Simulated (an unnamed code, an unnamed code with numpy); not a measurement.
# GaN: gap against imposed strain, fitted and tested on a withheld row

System: GaN, 1 Ga and 1 N in the cell. From the study “GaN under biaxial strain, [111] free”.

Method: DFT r2SCAN, spin-orbit coupling, plane waves, PAW; PAW set soft_1 (unnamed code). Settings shared by all rows: cutoff 600 eV, 8×8×8 k-mesh. Under compression the gap changes by +57 meV for each per cent of compression (line through 5 points, worst residual 5 meV). Under tension the gap changes by -168 meV for each per cent of tension (line through 5 points, worst residual 1 meV). Semilocal functionals usually give gaps that are too small, and light masses that are too light along with them.

In-plane strain imposed, axis [111] free.

Computed values, one withheld:

| imposed strain | gap (eV) |
| --- | --- |
| -0.02 | 2.2808 |
| -0.015 | 2.2596 |
| -0.01 | 2.2333 |
| -0.005 | ? |
| 0 | 2.1674 |
| 0.005 | 2.0861 |
| 0.01 | 2.0013 |
| 0.015 | 1.9164 |
| 0.02 | 1.8314 |

**Question.** What gap should the row at imposed strain = -0.005 hold? Fit a suitable law to the other rows.

**Law.** Strain of this kind splits degenerate edges, and another branch bounds the gap on each side of zero, so two straight lines meet in a kink at x = 0, where x is the imposed strain. In symbols, E_g = c0 + c1 min(x, 0) + c2 max(x, 0), with gap in eV.

**Fit.** Least squares on 8 rows gives c0 = 2.17082, c1 = -5.73227 and c2 = -16.965.

| imposed strain | computed | fit | computed − fit |
| --- | --- | --- | --- |
| -0.02 | 2.2808 | 2.28547 | -0.00467 |
| -0.015 | 2.2596 | 2.25680 | 0.00280 |
| -0.01 | 2.2333 | 2.22814 | 0.00516 |
| 0 | 2.1674 | 2.17082 | -0.00342 |
| 0.005 | 2.0861 | 2.08600 | 0.00011 |
| 0.01 | 2.0013 | 2.00117 | 0.00013 |
| 0.015 | 1.9164 | 1.91634 | 0.00006 |
| 0.02 | 1.8314 | 1.83152 | -0.00012 |

The gap moves by 57.3 meV for each per cent of compression and by -170 meV for each per cent of tension.

**Prediction.** At imposed strain = -0.005 the law predicts 2.19948 eV. The computed value is 2.2025 eV, 0.00302 above the prediction (0.1 % of it). The row lies between fitted rows, so this is an interpolation. The miss is about equal to the rms residual of the fit, 0.00291.

Measured cost of this study's runs, whether or not they are used above (unnamed code, r2SCAN, spin-orbit, GaN, 2 atoms, k-mesh 8×8×8, cutoff 600 eV), all on 4 threads of Intel Xeon at 2.70GHz, shared host:

| run | dense mesh | runs | wall time |
| --- | --- | --- | --- |
| SCF | – | 2 | 5.5 to 6.2 s each |
| cell relaxation | – | 2 | 9.5 to 23 s each |
| SCF, dense-mesh levels and bands, from a saved state | 16×16×16 | 1 | 15 s |
| SCF and states at listed k-points, from a saved state | – | 9 | 10 to 18 s each |
| relaxation of atoms | – | 18 | 29 to 49 s each |
| SCF, dense-mesh levels and bands, from a saved state | 12×12×12 | 8 | 18 to 25 s each |

Each time is that of one step. Some steps read the files of earlier runs, which need not all be listed here.

[Hosts, paths, dates, database ids (printed as entryN), source tags and the programs' standing remarks are cut or masked in the printed files.]
